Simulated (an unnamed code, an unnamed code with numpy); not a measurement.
# SnO2: band edges, effective masses and transport, part 3 of 3

How do electrons and holes move in SnO2? Find the band edges, their curvature and the transport coefficients against doping.

unnamed code; DFT PBEsol, scalar-relativistic, plane waves, PAW; PAW set soft_1.

So far, gap on the ground-state mesh (eV): step 2 (a first look on a coarse mesh) 1.86; step 3 (relaxing the structure) 1.81; step 6 (band mesh and path) 1.81.

**10. Boltzmann transport at constant relaxation time**

Boltzmann transport with one relaxation time: doping only moves the chemical potential, and τ drops out of the Seebeck and Hall coefficients.

This step: DFT PBEsol, scalar-relativistic, plane waves, PAW; PAW set soft_1 (unnamed code with numpy post-processing).

This step gave:

```yaml
hole_density_of_states_mass_at_300_k: 18.6 m_e, all valleys
electron_density_of_states_mass_at_300_k: 0.262 m_e, all valleys; rough where light
gap_used: 1.798 eV
```

Rigid bands, constant relaxation time; rows that the mesh does not resolve are left out; y agrees with x. Transport, by row, the first 40 of 42 rows:

```tsv
T (K)	doping (cm^-3, + holes)	mu - E_VBM (eV)	S x (uV/K)	S z (uV/K)	sigma/tau x (1/(Ω m s))	sigma/tau z (1/(Ω m s))	kappa_e/tau x (W/(m K s))	kappa_e/tau z (W/(m K s))	S² sigma/tau x (W/(m K² s))	S² sigma/tau z (W/(m K² s))	R_H, B along z (cm³/C)	Lorenz number (1e-8 V²/K²)	conductivity mass (m_e)	minority/majority carriers	mean S with tau ~ 1/DOS (uV/K)
300	-1.00e21	2.789	-7.4	-8.8	6.82e19	4.22e19	4.89e14	3.07e14	3.76e9	3.24e9	-0.00618	2.4	0.473	2.80e-47	-0.7
300	-3.00e20	2.318	-22.6	-19	2.49e19	1.84e19	1.90e14	1.33e14	1.27e10	6.64e9	-0.0212	2.51	0.372	7.60e-39	-7.5
300	-1.00e20	2.07	-37	-37.8	9.64e18	7.48e18	6.88e13	5.29e13	1.32e10	1.07e10	-0.0624	2.37	0.316	3.40e-34	-16.3
300	1.00e17	0.2562	1066	1033	5.66e14	2.45e15	2.44e9	9.11e9	6.43e8	2.61e9	35.8	1.3	2.36	4.30e-25	1040
300	1.00e18	0.1967	868	835	5.66e15	2.45e16	2.44e10	9.11e10	4.26e9	1.71e10	3.58	1.3	2.36	4.30e-27	841.2
300	3.00e18	0.1683	773.3	740.3	1.70e16	7.34e16	7.31e10	2.73e11	1.01e10	4.02e10	1.19	1.3	2.36	4.80e-28	746.6
300	1.00e19	0.1372	669.5	636.6	5.66e16	2.45e17	2.44e11	9.11e11	2.54e10	9.92e10	0.358	1.3	2.36	4.30e-29	642.9
300	3.00e19	0.1087	574.8	542	1.70e17	7.34e17	7.32e11	2.73e12	5.61e10	2.16e11	0.119	1.3	2.36	4.70e-30	548.4
300	1.00e20	0.0772	471	438.3	5.67e17	2.44e18	2.45e12	9.11e12	1.26e11	4.69e11	0.0359	1.31	2.37	4.20e-31	445.3
300	3.00e20	0.0479	376	343.8	1.71e18	7.28e18	7.42e12	2.74e13	2.42e11	8.60e11	0.012	1.32	2.37	4.50e-32	352.4
300	1.00e21	0.0134	271.1	240.5	5.78e18	2.38e19	2.56e13	9.22e13	4.25e11	1.37e12	0.00361	1.35	2.39	3.60e-33	253.6
600	-1.00e21	2.785	-22.4	-17.7	6.74e19	4.19e19	9.77e14	6.04e14	3.39e10	1.31e10	-0.00624	2.41	0.479	1.80e-23	-2.5
600	-3.00e20	2.312	-42.4	-38.1	2.52e19	1.82e19	3.58e14	2.55e14	4.53e10	2.63e10	-0.0208	2.37	0.37	5.70e-19	-16.3
600	-1.00e20	2.061	-77.6	-73.7	9.49e18	7.32e18	1.28e14	9.67e13	5.71e10	3.98e10	-0.0626	2.23	0.321	2.20e-16	-40.5
600	-3.00e19	1.905	-142.9	-139.6	3.06e18	2.44e18	3.76e13	2.93e13	6.26e10	4.75e10	-0.209	2.03	0.296	1.50e-14	-98.5
600	-1.00e19	1.816	-222.4	-219.2	1.05e18	8.46e17	1.22e13	9.56e12	5.19e10	4.06e10	-0.627	1.92	0.287	2.60e-13	-174.8
600	-3.00e18	1.742	-320.1	-316.9	3.18e17	2.58e17	3.60e12	2.83e12	3.26e10	2.59e10	-2.09	1.87	0.284	3.60e-12	-270.7
600	-1.00e18	1.681	-412.9	-409.8	1.06e17	8.62e16	1.19e12	9.41e11	1.81e10	1.45e10	-6.28	1.86	0.283	3.40e-11	-362.9
600	-1.00e17	1.56	-610.5	-607.4	1.07e16	8.64e15	1.19e11	9.39e10	3.97e9	3.19e9	-62.8	1.85	0.282	3.60e-9	-560.2
600	1.00e17	0.5547	1109	1081	6.14e14	2.08e15	4.67e9	1.35e10	7.55e8	2.43e9	35.9	1.15	2.55	3.60e-9	1101
600	1.00e18	0.4356	910.4	882.3	6.14e15	2.08e16	4.67e10	1.35e11	5.09e9	1.62e10	3.59	1.15	2.55	3.60e-11	902.6
600	3.00e18	0.3788	815.7	787.6	1.84e16	6.25e16	1.40e11	4.05e11	1.23e10	3.88e10	1.2	1.15	2.55	4.00e-12	808
600	1.00e19	0.3165	711.9	683.8	6.14e16	2.08e17	4.67e11	1.35e12	3.11e10	9.74e10	0.359	1.15	2.55	3.60e-13	704.2
600	3.00e19	0.2596	617.2	589.1	1.84e17	6.25e17	1.40e12	4.05e12	7.02e10	2.17e11	0.12	1.15	2.55	4.00e-14	609.5
600	1.00e20	0.197	513.4	485.3	6.15e17	2.08e18	4.69e12	1.35e13	1.62e11	4.90e11	0.0359	1.15	2.56	3.50e-15	505.8
600	3.00e20	0.1392	418.4	390.5	1.85e18	6.22e18	1.41e13	4.07e13	3.23e11	9.48e11	0.012	1.16	2.56	3.90e-16	411.1
600	1.00e21	0.0733	313.8	286.2	6.19e18	2.05e19	4.81e13	1.37e14	6.09e11	1.68e12	0.00359	1.18	2.57	3.20e-17	307.3
900	-3.00e20	2.303	-63	-56.8	2.49e19	1.78e19	5.15e14	3.61e14	9.89e10	5.75e10	-0.0209	2.28	0.375	2.90e-12	-26.5
900	-1.00e20	2.044	-111.3	-105.8	9.30e18	7.09e18	1.78e14	1.32e14	1.15e11	7.94e10	-0.0627	2.11	0.329	2.50e-10	-64.6
900	-3.00e19	1.873	-189.4	-184.4	2.96e18	2.33e18	5.27e13	3.97e13	1.06e11	7.92e10	-0.209	1.95	0.307	7.50e-9	-136.9
900	-1.00e19	1.762	-275	-270.2	1.01e18	8.00e17	1.73e13	1.31e13	7.63e10	5.84e10	-0.628	1.88	0.3	9.40e-8	-220.6
900	-3.00e18	1.659	-375.2	-370.6	3.05e17	2.43e17	5.16e12	3.92e12	4.30e10	3.33e10	-2.09	1.85	0.297	1.20e-6	-320.1
900	-1.00e18	1.571	-468.9	-464.2	1.02e17	8.12e16	1.72e12	1.31e12	2.24e10	1.75e10	-6.28	1.85	0.297	1.10e-5	-413.5
900	-1.00e17	1.391	-666.6	-661.5	1.02e16	8.14e15	1.75e11	1.41e11	4.54e9	3.56e9	-62.8	1.91	0.296	0.0011	-611.3
900	1.00e17	0.8644	1087	1093	6.31e14	1.86e15	6.40e10	6.14e10	7.45e8	2.22e9	12.4	6.73	2.71	0.0011	-
900	1.00e18	0.6859	931.1	905.6	6.19e15	1.85e16	7.01e10	1.65e11	5.37e9	1.52e10	3.18	1.1	2.74	1.10e-5	874.4
900	3.00e18	0.6007	836.8	811.1	1.86e16	5.55e16	1.95e11	4.84e11	1.30e10	3.65e10	1.07	1.05	2.74	1.20e-6	824.4
900	1.00e19	0.5073	733.1	707.3	6.19e16	1.85e17	6.43e11	1.61e12	3.33e10	9.26e10	0.32	1.04	2.74	1.10e-7	725.9
900	3.00e19	0.4219	638.4	612.6	1.86e17	5.55e17	1.93e12	4.83e12	7.57e10	2.08e11	0.107	1.04	2.74	1.20e-8	631.7
900	1.00e20	0.3282	534.6	508.8	6.19e17	1.85e18	6.44e12	1.61e13	1.77e11	4.78e11	0.032	1.04	2.74	1.10e-9	527.9
```

Mean of the diagonal. Table of Seebeck coefficient by p-type doping:

```tsv
p-type doping (cm^-3)	300 K (μV/K)	600 K (μV/K)	900 K (μV/K)
1.0e17	1055	1099	1089
1.0e18	857	901	923
3.0e18	762	806	828
1.0e19	659	703	724
3.0e19	564	608	630
1.0e20	460	504	526
3.0e20	365	409	431
1.0e21	261	305	327
```

The density of states has structure finer than the step of the table below, so its rows give means over 0.1 eV, whole bins alone (the curve runs from -1.5 to 3.28 eV). Peaks (eV: height): -0.58: 5.93, -0.32: 3.69, -0.04: 4.84.

Table of density of states by energy, zero at the valence-band maximum; means over each step:

energy (eV), density of states (states/eV/cell) and a bar:
```
     -1.4       1.66 #########
     -1.3       1.65 #########
     -1.2       2.04 ############
     -1.1       2.02 ###########
     -1.0       2.51 ##############
     -0.9       3.26 ##################
     -0.8       4.34 #########################
     -0.7       4.42 #########################
     -0.6       5.29 ##############################
     -0.5       3.95 ######################
     -0.4       2.81 ################
     -0.3       3.22 ##################
     -0.2       3.06 #################
     -0.1       3.64 #####################
      0.0       1.84 ##########
      0.1       0.00 
      0.2       0.00 
      0.3       0.00 
      0.4       0.00 
      0.5       0.00 
      0.6       0.00 
      0.7       0.00 
      0.8       0.00 
      0.9       0.00 
      1.0       0.00 
      1.1       0.00 
      1.2       0.00 
      1.3       0.00 
      1.4       0.00 
      1.5       0.00 
      1.6       0.00 
      1.7       0.00 
      1.8       0.00 
      1.9       0.01 
      2.0       0.02 
      2.1       0.03 
      2.2       0.03 
      2.3       0.04 
      2.4       0.05 
      2.5       0.05 
      2.6       0.06 
      2.7       0.07 
      2.8       0.08 
      2.9       0.09 #
      3.0       0.10 #
      3.1       0.11 #
      3.2       0.13 #
```

Settings: bands on 12×12×12 points, 1084 star functions (5 a point), sums on 77×77×77; no shift of the gap.

The thermal density-of-states mass of electrons, 0.26 mₑ, agrees with 0.26 mₑ from the curvature and the valley count.

**11. What came out**

* gap: 1.798 eV, indirect
* valence-band maximum: Γ–S0 at 0.20
* conduction-band minimum: Γ
* electron masses (mₑ): 0.246, 0.246, 0.285
* hole valleys: 6
* hole masses along [100], from the top branch down (mₑ): 12.9
* hole masses along [001], from the top branch down (mₑ): 0.726
* Seebeck coefficient at 300 K, p-type 1e19 cm⁻³ (x, y, z): 670, 670, 637 µV/K

SnO2 has an indirect gap of 1.80 eV at this level, from Γ–S0 at 0.20 to Γ, with conductivity masses of 0.26 mₑ (from the curvature) for electrons and 2.4 mₑ (thermal average) for holes. At 1e20 cm⁻³ and 300 K the power factor over τ is larger for holes, by a factor of 19; equal relaxation times are assumed, which favours heavy bands. Between 1e17 and 1e18 cm⁻³ the Seebeck coefficient of holes falls by 198 µV/K, the (k/e) ln 10 = 198 µV/K a decade of a non-degenerate gas. At 300 K and 1e18 cm⁻³ the holes give a Lorenz number of 1.30e-8 V²/K², against 1.86e-8 for one parabolic band: bands that are flat along one direction or narrow against kT pull it down (1.49e-8 in two dimensions). Semilocal functionals usually give gaps that are too small, and light masses that are too light along with them. Spin–orbit coupling is left out, which can shift and split bands of the heavier elements. The PAW files were made for PBE, whichever functional acts on the valence electrons.

Wall times in the study that this comes from, which may hold more runs than are used here (unnamed code, PBEsol, SnO2, 3 atoms, cutoff 600 eV), all on 8 threads of Arm Neoverse V2, shared host:

| run | k-mesh | dense mesh | runs | wall time |
| --- | --- | --- | --- | --- |
| SCF | 6×6×6 | – | 1 | 0.95 s |
| cell relaxation | 9×9×9 | – | 3 | 1.6 to 6.2 s each |
| SCF, dense-mesh levels and bands, from a saved state | 9×9×9 | 12×12×12 | 1 | 2 s |
| SCF and states at listed k-points, from a saved state | 9×9×9 | – | 3 | 0.93 to 1.6 s each |

Each time is that of one step. Some steps read the files of earlier runs, which need not all be listed here.

[Launcher and loader lines and one remark on files are left out of these logs.]

[Logs are printed without paths, hosts, clocks, repeated set-up lines and the standing remarks that a program may print on its own settings, such as how far it seeks lower states.]

[Hosts, paths, dates, database ids (printed as entryN), source tags and the programs' standing remarks are cut or masked in the printed files.]
